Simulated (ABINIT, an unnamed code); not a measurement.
# A GW chain in ABINIT: TePb (Fm-3m), part 2 of 3

Wanted: ground state, empty states, screening and self-energy for TePb (Fm-3m).

ABINIT 10.8.3; PBE and many-body steps on it, plane waves. Known limits of the many-body steps: not at the basis limit; model gap, bands may invert with spin-orbit coupling; mesh may overstate the screening; no spin-orbit coupling; coarse k mesh.

So far. Step 2 (Ground state): The gap is direct, at (0.500, 0.000, 0.000).

## Step 3: Bands along the symmetry lines

Level of this step: DFT, PBE, plane waves, norm-conserving pseudopotentials (ABINIT).

The cheap functional maps the bands first; the places of the edges decide which points the dearer methods must see.

Contents of run.abi:

```
acell 3*1.0 Angstrom
rprim 
  -0.000000000000 3.231000000000 3.231000000000
  3.231000000000 0.000000000000 3.231000000000
  3.231000000000 3.231000000000 0.000000000000
ntypat 2
znucl 52 82
natom 2
typat 1 2
xred 
  0.500000000000 0.500000000000 0.500000000000
  0.000000000000 0.000000000000 0.000000000000
pp_dirpath "pseudos"
pseudos "Te.upf, Pb.upf"
ecut 39
iscf -2
irdden 1
kptopt 0
nkpt 50
kpt 
  0.00000000 0.00000000 0.00000000
  0.06250000 0.00000000 0.06250000
  0.12500000 0.00000000 0.12500000
  0.18750000 0.00000000 0.18750000
  0.25000000 0.00000000 0.25000000
  0.31250000 0.00000000 0.31250000
  0.37500000 0.00000000 0.37500000
  0.43750000 0.00000000 0.43750000
  0.50000000 0.00000000 0.50000000
  0.51562500 0.03125000 0.51562500
  0.53125000 0.06250000 0.53125000
  0.54687500 0.09375000 0.54687500
  0.56250000 0.12500000 0.56250000
  0.57812500 0.15625000 0.57812500
  0.59375000 0.18750000 0.59375000
  0.60937500 0.21875000 0.60937500
  0.62500000 0.25000000 0.62500000
  0.37500000 0.37500000 0.75000000
  0.32812500 0.32812500 0.65625000
  0.28125000 0.28125000 0.56250000
  0.23437500 0.23437500 0.46875000
  0.18750000 0.18750000 0.37500000
  0.14062500 0.14062500 0.28125000
  0.09375000 0.09375000 0.18750000
  0.04687500 0.04687500 0.09375000
  0.00000000 0.00000000 0.00000000
  0.06250000 0.06250000 0.06250000
  0.12500000 0.12500000 0.12500000
  0.18750000 0.18750000 0.18750000
  0.25000000 0.25000000 0.25000000
  0.31250000 0.31250000 0.31250000
  0.37500000 0.37500000 0.37500000
  0.43750000 0.43750000 0.43750000
  0.50000000 0.50000000 0.50000000
  0.50000000 0.46875000 0.53125000
  0.50000000 0.43750000 0.56250000
  0.50000000 0.40625000 0.59375000
  0.50000000 0.37500000 0.62500000
  0.50000000 0.34375000 0.65625000
  0.50000000 0.31250000 0.68750000
  0.50000000 0.28125000 0.71875000
  0.50000000 0.25000000 0.75000000
  0.50000000 0.21875000 0.71875000
  0.50000000 0.18750000 0.68750000
  0.50000000 0.15625000 0.65625000
  0.50000000 0.12500000 0.62500000
  0.50000000 0.09375000 0.59375000
  0.50000000 0.06250000 0.56250000
  0.50000000 0.03125000 0.53125000
  0.50000000 0.00000000 0.50000000
istwfk *1
nband 30
nbdbuf 2
tolwfr 1e-08
nstep 40
prtwf 0
prtvol 0
indata_prefix "in"
outdata_prefix "out"
tmpdata_prefix "tmp"
```

Started as:

```sh
> OMP_NUM_THREADS=1 mpirun -n 4 abinit run.abi > log
```

Numbers of over 12 decimals in the logs are rounded to 6 here.

The log of the run:

```text
.Version 10.8.3 of ABINIT. v10.8.2 released Aug 2026.

 Symmetries : space group Fm -3 m (#225); Bravais cF (face-center cubic)
[... echo of the input left out ...]
== DATASET  1 ==================================================================
-   mpi_nproc: 4, omp_nthreads: 1 (-1 if OMP is not activated)

--- !DatasetInfo
iteration_state: {dtset: 1, }
dimensions: {natom: 2, nkpt: 50, mband: 30, nsppol: 1, nspinor: 1, nspden: 1, mpw: 5346, }
cutoff_energies: {ecut:  39.0, pawecutdg:  -1.0, }
electrons: {nelect:   4.60000000E+01, charge:   0.00000000E+00, occopt:   1.00000000E+00, tsmear:   1.00000000E-02, }

 Real(R)+Recip(G) space primitive vectors, cartesian coordinates (Bohr,Bohr^-1):
 R(1)=  0.0000000  6.1057051  6.1057051  G(1)= -0.0818906  0.0818906  0.0818906
 R(2)=  6.1057051  0.0000000  6.1057051  G(2)=  0.0818906 -0.0818906  0.0818906
 R(3)=  6.1057051  6.1057051  0.0000000  G(3)=  0.0818906  0.0818906 -0.0818906
 Unit cell volume ucvol=  4.5523692E+02 bohr^3
 Angles (23,13,12)=  6.00000000E+01  6.00000000E+01  6.00000000E+01 degrees

 getcut: wavevector=  0.0000  0.0000  0.0000  ngfft=  50  50  50
         ecut(hartree)=     39.000   => boxcut(ratio)=   2.06061

--- Pseudopotential description ------------------------------------------------
- Te Generated using ONCVPSP code by D. R. Hamann
- 52.00000  24.00000  220131                  znucl, zion, pspdat
12 -101130 3 -1 1294                          pspcod,pspxc,lmax,lloc,mmax
     nproj     2     2     2     2
  pspatm : epsatm=   28.89495404
         --- l  ekb(1:nproj) -->
             0    9.158100   -0.350391
             1    3.254928   -0.666646
             2   -3.247931   -0.911641
[...]
pspatm: atomic psp has been read  and splines computed

- Pb Generated using ONCVPSP code by D. R. Hamann
- 82.00000  22.00000  220131                  znucl, zion, pspdat
12 -101130 3 -1 1692                          pspcod,pspxc,lmax,lloc,mmax
     nproj     2     2     2     1
  pspatm : epsatm=   27.21822286
         --- l  ekb(1:nproj) -->
[...]
3    9.337611
 pspatm: atomic psp has been read  and splines computed

--------------------------------------------------------------------------------

================================================================================
 prteigrs : about to open file out_EIG
 Non-SCF case, kpt    1 (  0.00000  0.00000  0.00000), residuals and eigenvalues=
  6.48E-09  9.54E-09  2.45E-09  2.46E-09  3.20E-09  1.63E-09  3.22E-09  7.98E-09
  1.41E-09  1.98E-09  3.06E-09  8.02E-09  8.71E-09  2.05E-09  5.22E-09  1.61E-09
  2.10E-09  2.48E-09  6.54E-09  6.72E-09  2.81E-09  4.07E-09  5.17E-09  8.13E-09
  9.46E-09  2.94E-09  4.43E-09  3.19E-09  9.13E-09  9.68E-06
 -5.5753E+00 -4.8660E+00 -3.7382E+00 -3.7382E+00 -3.7382E+00 -2.7230E+00
 -2.7230E+00 -2.7230E+00 -1.0629E+00 -1.0629E+00 -1.0627E+00 -1.0627E+00
[...]
Non-SCF case, kpt    2 (  0.06250  0.00000  0.06250), residuals and eigenvalues=
[...]
Non-SCF case, kpt    3 (  0.12500  0.00000  0.12500), residuals and eigenvalues=
[...]
Non-SCF case, kpt   49 (  0.50000  0.03125  0.53125), residuals and eigenvalues=
[...]
Non-SCF case, kpt   50 (  0.50000  0.00000  0.50000), residuals and eigenvalues=
[...]
--- !ResultsGS
iteration_state: {dtset: 1, }
comment   : Summary of ground state results
lattice_vectors:
- [ -0.0000000,   6.1057051,   6.1057051, ]
- [  6.1057051,   0.0000000,   6.1057051, ]
- [  6.1057051,   6.1057051,   0.0000000, ]
lattice_lengths: [   8.63477,    8.63477,    8.63477, ]
lattice_angles: [ 60.000,  60.000,  60.000, ] # degrees, (23, 13, 12)
lattice_volume:   4.5523692E+02
convergence: {deltae:  0.000E+00, res2:  0.000E+00, residm:  9.944E-09, diffor:  0.000E+00, }
etotal    :  -4.90302971E+02
entropy   :   0.00000000E+00
fermie    :   2.65657788E-01
cartesian_stress_tensor: null
pressure_GPa: null
xred      :
- [  5.0000E-01,   5.0000E-01,   5.0000E-01, Te]
- [  0.0000E+00,   0.0000E+00,   0.0000E+00, Pb]
cartesian_forces: null
force_length_stats: {min: null, max: null, mean: null, }

 Integrated electronic density in atomic spheres:
 ------------------------------------------------
 Atom  Sphere_radius  Integrated_density
[...]
================================================================================

 ----iterations are completed or convergence reached----

 Mean square residual over all n,k,spin=   49.649E-10; max=  99.437E-10
 reduced coordinates (array xred) for    2 atoms
       0.500000000000      0.500000000000      0.500000000000
       0.000000000000      0.000000000000      0.000000000000

 cartesian coordinates (angstrom) at end:
    1      3.231000     3.231000     3.231000
    2      0.000000     0.000000     0.000000
 length scales=  1.889726125908  1.889726125908  1.889726125908 bohr
              =  1.000000000000  1.000000000000  1.000000000000 angstroms
 prteigrs : about to open file out_EIG
 Eigenvalues (hartree) for nkpt=  50  k points:
 kpt#   1, nband= 30, wtk=  1.00000, kpt=  0.0000  0.0000  0.0000 (reduced coord)
[...]
kpt#   2, nband= 30, wtk=  1.00000, kpt=  0.0625  0.0000  0.0625 (reduced coord)
[...]
kpt#   3, nband= 30, wtk=  1.00000, kpt=  0.1250  0.0000  0.1250 (reduced coord)
[...]
kpt#  49, nband= 30, wtk=  1.00000, kpt=  0.5000  0.0313  0.5313 (reduced coord)
[...]
0.46095    0.46749    0.51096    0.64633    0.66028    0.67330
 kpt#  50, nband= 30, wtk=  1.00000, kpt=  0.5000  0.0000  0.5000 (reduced coord)
[...]
-1.06325   -1.06324   -1.06309   -1.06309   -1.06303   -0.35139   -0.34914   -0.34868
  -0.34784   -0.34784   -0.11435   -0.00237    0.10055    0.16288    0.16288    0.38714
   0.46679    0.46679    0.51198    0.64323    0.66970    0.67129

== END DATASET(S) ==============================================================
================================================================================

 -outvars: echo values of variables after computation  --------
            nband          30
             nkpt          50
          spgroup         225
 [... the other variables as echoed above ...]

 Calculation completed.
```

Hardware: 4 MPI ranks of Arm Neoverse V1, shared host.

This step gave:

| Item | Value |
| --- | --- |
| gap | 0.7388 eV |
| k of the valence top | 0.5, 0.5, 0.5 |
| k of the conduction bottom | 0.5, 0.5, 0.5 |
| least direct gap | 0.7388 eV |

The gap is 0.739 eV, as in the run before at this level.

Electronic bands along the path, in eV, zero at the top of the highest filled band:

```tsv
point	band 20	band 21	band 22	band 23	band 24	band 25	band 26	band 27
Γ	-5.60	-1.35	-1.35	-1.35	4.08	4.08	4.08	5.83
halfway	-6.85	-2.15	-2.15	-1.40	2.60	4.08	4.50	4.50
X	-7.29	-4.49	-2.80	-2.80	3.31	5.47	5.47	6.70
halfway	-7.52	-4.40	-2.67	-2.59	3.61	4.91	5.05	6.49
U	-7.96	-4.11	-2.30	-2.08	3.58	3.79	5.14	5.94
jump to K	-7.96	-4.11	-2.30	-2.08	3.58	3.79	5.14	5.94
halfway	-7.31	-2.46	-0.76	-0.14	1.34	1.65	4.24	6.13
Γ	-5.60	-1.35	-1.35	-1.35	4.08	4.08	4.08	5.83
halfway	-7.01	-1.18	-1.18	-0.65	2.13	2.46	2.46	5.97
L	-8.58	-0.89	-0.89	0.00	0.74	1.28	1.28	8.39
halfway	-8.32	-2.77	-2.56	-0.46	1.34	3.57	4.03	6.85
W	-7.98	-3.78	-3.78	-0.36	1.68	5.23	5.23	6.86
halfway	-7.66	-4.30	-3.13	-1.85	3.67	3.93	5.79	6.29
X	-7.29	-4.49	-2.80	-2.80	3.31	5.47	5.47	6.70
```

The electronic bands as a text plot (rows in eV, shown from -8.0 to 5.8 only):

```
    5.5 |++        ++++    +     +++++++++++               ++++++
    5.0 |  ++   +++    ++++ ++                          ++++   +
    4.4 |  +++++        +     +++                      +    + +
    3.8 |++   ++++     ++++      ++++++++             +      ++
    3.2 | +       +++++                  +++         +         ++
    2.7 |     ++           +       ++      ++       ++      +
    2.1 |  ++               ++   ++         +++     +      +
    1.5 |    +                +++            +++++++ ++++++
    0.9 |                                      ++++++
    0.4 |
   -0.2 |    *                *****          **************
   -0.8 |  **               *********      **  *****       **
   -1.4 |**** **           ***     ************   ***
   -1.9 |    ***         ***     **                 **       **
   -2.5 |       ***********     *                    **        **
   -3.1 |                   ****                       *     ****
   -3.7 |         *        *                            *****
   -4.3 |          ********                                 *****
   -4.8 |
   -5.4 |*                            **
   -6.0 | ***                      ***  ***
   -6.6 |    *                   **        *
   -7.1 |     *********         *           *                  **
   -7.7 |              ****   **             **           *****
         Γ           X  U|K            Γ         L        W     X
```

## Step 4: Empty states on the mesh, 4×4×4 mesh, 687 bands

The sums over transitions need many empty states on a uniform mesh; this step solves for them.

Contents of run.abi:

```
acell 3*1.0 Angstrom
rprim 
  -0.000000000000 3.231000000000 3.231000000000
  3.231000000000 0.000000000000 3.231000000000
  3.231000000000 3.231000000000 0.000000000000
ntypat 2
znucl 52 82
natom 2
typat 1 2
xred 
  0.500000000000 0.500000000000 0.500000000000
  0.000000000000 0.000000000000 0.000000000000
pp_dirpath "pseudos"
pseudos "Te.upf, Pb.upf"
ecut 39
ngkpt 4 4 4
nshiftk 1
shiftk 0 0 0
kptopt 1
chksymbreak 0
iscf -2
irdden 1
istwfk *1
nband 687
nbdbuf 62
tolwfr 1e-09
nstep 60
prtvol 0
indata_prefix "in"
outdata_prefix "out"
tmpdata_prefix "tmp"
```

The log of the run:

```text
.Version 10.8.3 of ABINIT. v10.8.2 released Aug 2026.

 Symmetries : space group Fm -3 m (#225); Bravais cF (face-center cubic)
[... echo of the input left out ...]
== DATASET  1 ==================================================================
-   mpi_nproc: 4, omp_nthreads: 1 (-1 if OMP is not activated)

--- !DatasetInfo
iteration_state: {dtset: 1, }
dimensions: {natom: 2, nkpt: 8, mband: 687, nsppol: 1, nspinor: 1, nspden: 1, mpw: 5346, }
cutoff_energies: {ecut:  39.0, pawecutdg:  -1.0, }
electrons: {nelect:   4.60000000E+01, charge:   0.00000000E+00, occopt:   1.00000000E+00, tsmear:   1.00000000E-02, }

 Real(R)+Recip(G) space primitive vectors, cartesian coordinates (Bohr,Bohr^-1):
 R(1)=  0.0000000  6.1057051  6.1057051  G(1)= -0.0818906  0.0818906  0.0818906
 R(2)=  6.1057051  0.0000000  6.1057051  G(2)=  0.0818906 -0.0818906  0.0818906
 R(3)=  6.1057051  6.1057051  0.0000000  G(3)=  0.0818906  0.0818906 -0.0818906
 Unit cell volume ucvol=  4.5523692E+02 bohr^3
 Angles (23,13,12)=  6.00000000E+01  6.00000000E+01  6.00000000E+01 degrees

 getcut: wavevector=  0.0000  0.0000  0.0000  ngfft=  50  50  50
         ecut(hartree)=     39.000   => boxcut(ratio)=   2.06061

--- Pseudopotential description ------------------------------------------------
- Te Generated using ONCVPSP code by D. R. Hamann
- 52.00000  24.00000  220131                  znucl, zion, pspdat
12 -101130 3 -1 1294                          pspcod,pspxc,lmax,lloc,mmax
     nproj     2     2     2     2
  pspatm : epsatm=   28.89495404
         --- l  ekb(1:nproj) -->
             0    9.158100   -0.350391
             1    3.254928   -0.666646
             2   -3.247931   -0.911641
[...]
pspatm: atomic psp has been read  and splines computed

- Pb Generated using ONCVPSP code by D. R. Hamann
- 82.00000  22.00000  220131                  znucl, zion, pspdat
12 -101130 3 -1 1692                          pspcod,pspxc,lmax,lloc,mmax
     nproj     2     2     2     1
  pspatm : epsatm=   27.21822286
         --- l  ekb(1:nproj) -->
[...]
3    9.337611
 pspatm: atomic psp has been read  and splines computed

--------------------------------------------------------------------------------

================================================================================
 prteigrs : about to open file out_EIG
 Non-SCF case, kpt    1 (  0.00000  0.00000  0.00000), residuals and eigenvalues=
  3.95E-11  9.28E-10  3.03E-10  4.01E-10  3.85E-10  4.63E-10  5.65E-10  6.25E-10
  1.81E-10  2.37E-10  1.76E-10  2.26E-10  1.25E-10  4.46E-10  5.62E-10  5.41E-10
  4.52E-10  6.24E-10  4.83E-11  6.92E-11  2.44E-11  2.50E-11  8.29E-11  4.17E-11
[...]
1.39E-03  1.17E-03  2.25E-03  2.23E-03  2.11E-03  6.16E-03  8.52E-03
 -5.5753E+00 -4.8660E+00 -3.7382E+00 -3.7382E+00 -3.7382E+00 -2.7230E+00
 -2.7230E+00 -2.7230E+00 -1.0629E+00 -1.0629E+00 -1.0627E+00 -1.0627E+00
 -1.0627E+00 -3.4908E-01 -3.4908E-01 -3.4878E-01 -3.4878E-01 -3.4878E-01
[...]
9.5206E+00  9.5304E+00  9.5375E+00  9.5375E+00  9.5377E+00  9.5992E+00
  9.6604E+00  9.6621E+00  9.6650E+00  9.6676E+00  9.6701E+00  9.6817E+00
[...]
prteigrs : prtvol=0 or 1, do not print more k-points.

--- !ResultsGS
iteration_state: {dtset: 1, }
comment   : Summary of ground state results
lattice_vectors:
- [ -0.0000000,   6.1057051,   6.1057051, ]
- [  6.1057051,   0.0000000,   6.1057051, ]
- [  6.1057051,   6.1057051,   0.0000000, ]
lattice_lengths: [   8.63477,    8.63477,    8.63477, ]
lattice_angles: [ 60.000,  60.000,  60.000, ] # degrees, (23, 13, 12)
lattice_volume:   4.5523692E+02
convergence: {deltae:  0.000E+00, res2:  0.000E+00, residm:  9.974E-10, diffor:  0.000E+00, }
etotal    :  -4.90302971E+02
entropy   :   0.00000000E+00
fermie    :   2.65657788E-01
cartesian_stress_tensor: null
pressure_GPa: null
xred      :
- [  5.0000E-01,   5.0000E-01,   5.0000E-01, Te]
- [  0.0000E+00,   0.0000E+00,   0.0000E+00, Pb]
cartesian_forces: null
force_length_stats: {min: null, max: null, mean: null, }

 Integrated electronic density in atomic spheres:
 ------------------------------------------------
 Atom  Sphere_radius  Integrated_density
[...]
================================================================================

 ----iterations are completed or convergence reached----

 Mean square residual over all n,k,spin=   30.662E-11; max=  99.741E-11
 reduced coordinates (array xred) for    2 atoms
       0.500000000000      0.500000000000      0.500000000000
       0.000000000000      0.000000000000      0.000000000000

 cartesian coordinates (angstrom) at end:
    1      3.231000     3.231000     3.231000
    2      0.000000     0.000000     0.000000
 length scales=  1.889726125908  1.889726125908  1.889726125908 bohr
              =  1.000000000000  1.000000000000  1.000000000000 angstroms
 prteigrs : about to open file out_EIG
 Eigenvalues (hartree) for nkpt=   8  k points:
 kpt#   1, nband=687, wtk=  0.01563, kpt=  0.0000  0.0000  0.0000 (reduced coord)
[...]
9.39435    9.44447    9.50342    9.50346    9.50362    9.51627    9.52038    9.52039
   9.52064    9.53041    9.53747    9.53753    9.53767    9.59923    9.66036    9.66212
   9.66505    9.66765    9.67008    9.68169    9.68876    9.69215    9.69656
 prteigrs : prtvol=0 or 1, do not print more k-points.

== END DATASET(S) ==============================================================
================================================================================

 -outvars: echo values of variables after computation  --------
            nband         687
             nkpt           8
          spgroup         225
 [... the other variables as echoed above ...]

 Calculation completed.
```

Hardware: 4 MPI ranks.

Numbers from this step:

```
gap                                                           : 0.7388 eV
k of the valence top                                          : 0.5, 0, 0
k of the conduction bottom                                    : 0.5, 0, 0
least direct gap                                              : 0.7388 eV
k points computed                                             : 8
lowest point of the top converged band, above the valence top : 235.8797 eV
```

On this mesh the gap is 0.739 eV.

(Continued in part 3 of 3.)

[Paths, hosts, dates, memory and timing lines, banners, echoed tables and standing remarks are left out of the program output.]

[Logs are printed without paths, hosts, clocks, repeated set-up lines and the standing remarks that a program may print on its own settings, such as how far it seeks lower states.]

[Runs of the session that timed out or met a known fault of the program may be left out.]

[Hosts, paths, dates, database ids (printed as entryN), source tags and the programs' standing remarks are cut or masked in the printed files.]

[G0W0 gaps are taken among the corrected bands and points alone; a level outside them can change the order at an edge.]

[Where the unnamed code stands beside ABINIT at settings called matched, ABINIT's density can come from a denser mesh and the files from another edition; pairs whose starting gaps differed by over 0.03 eV were left out, so agreement reads better than it is.]
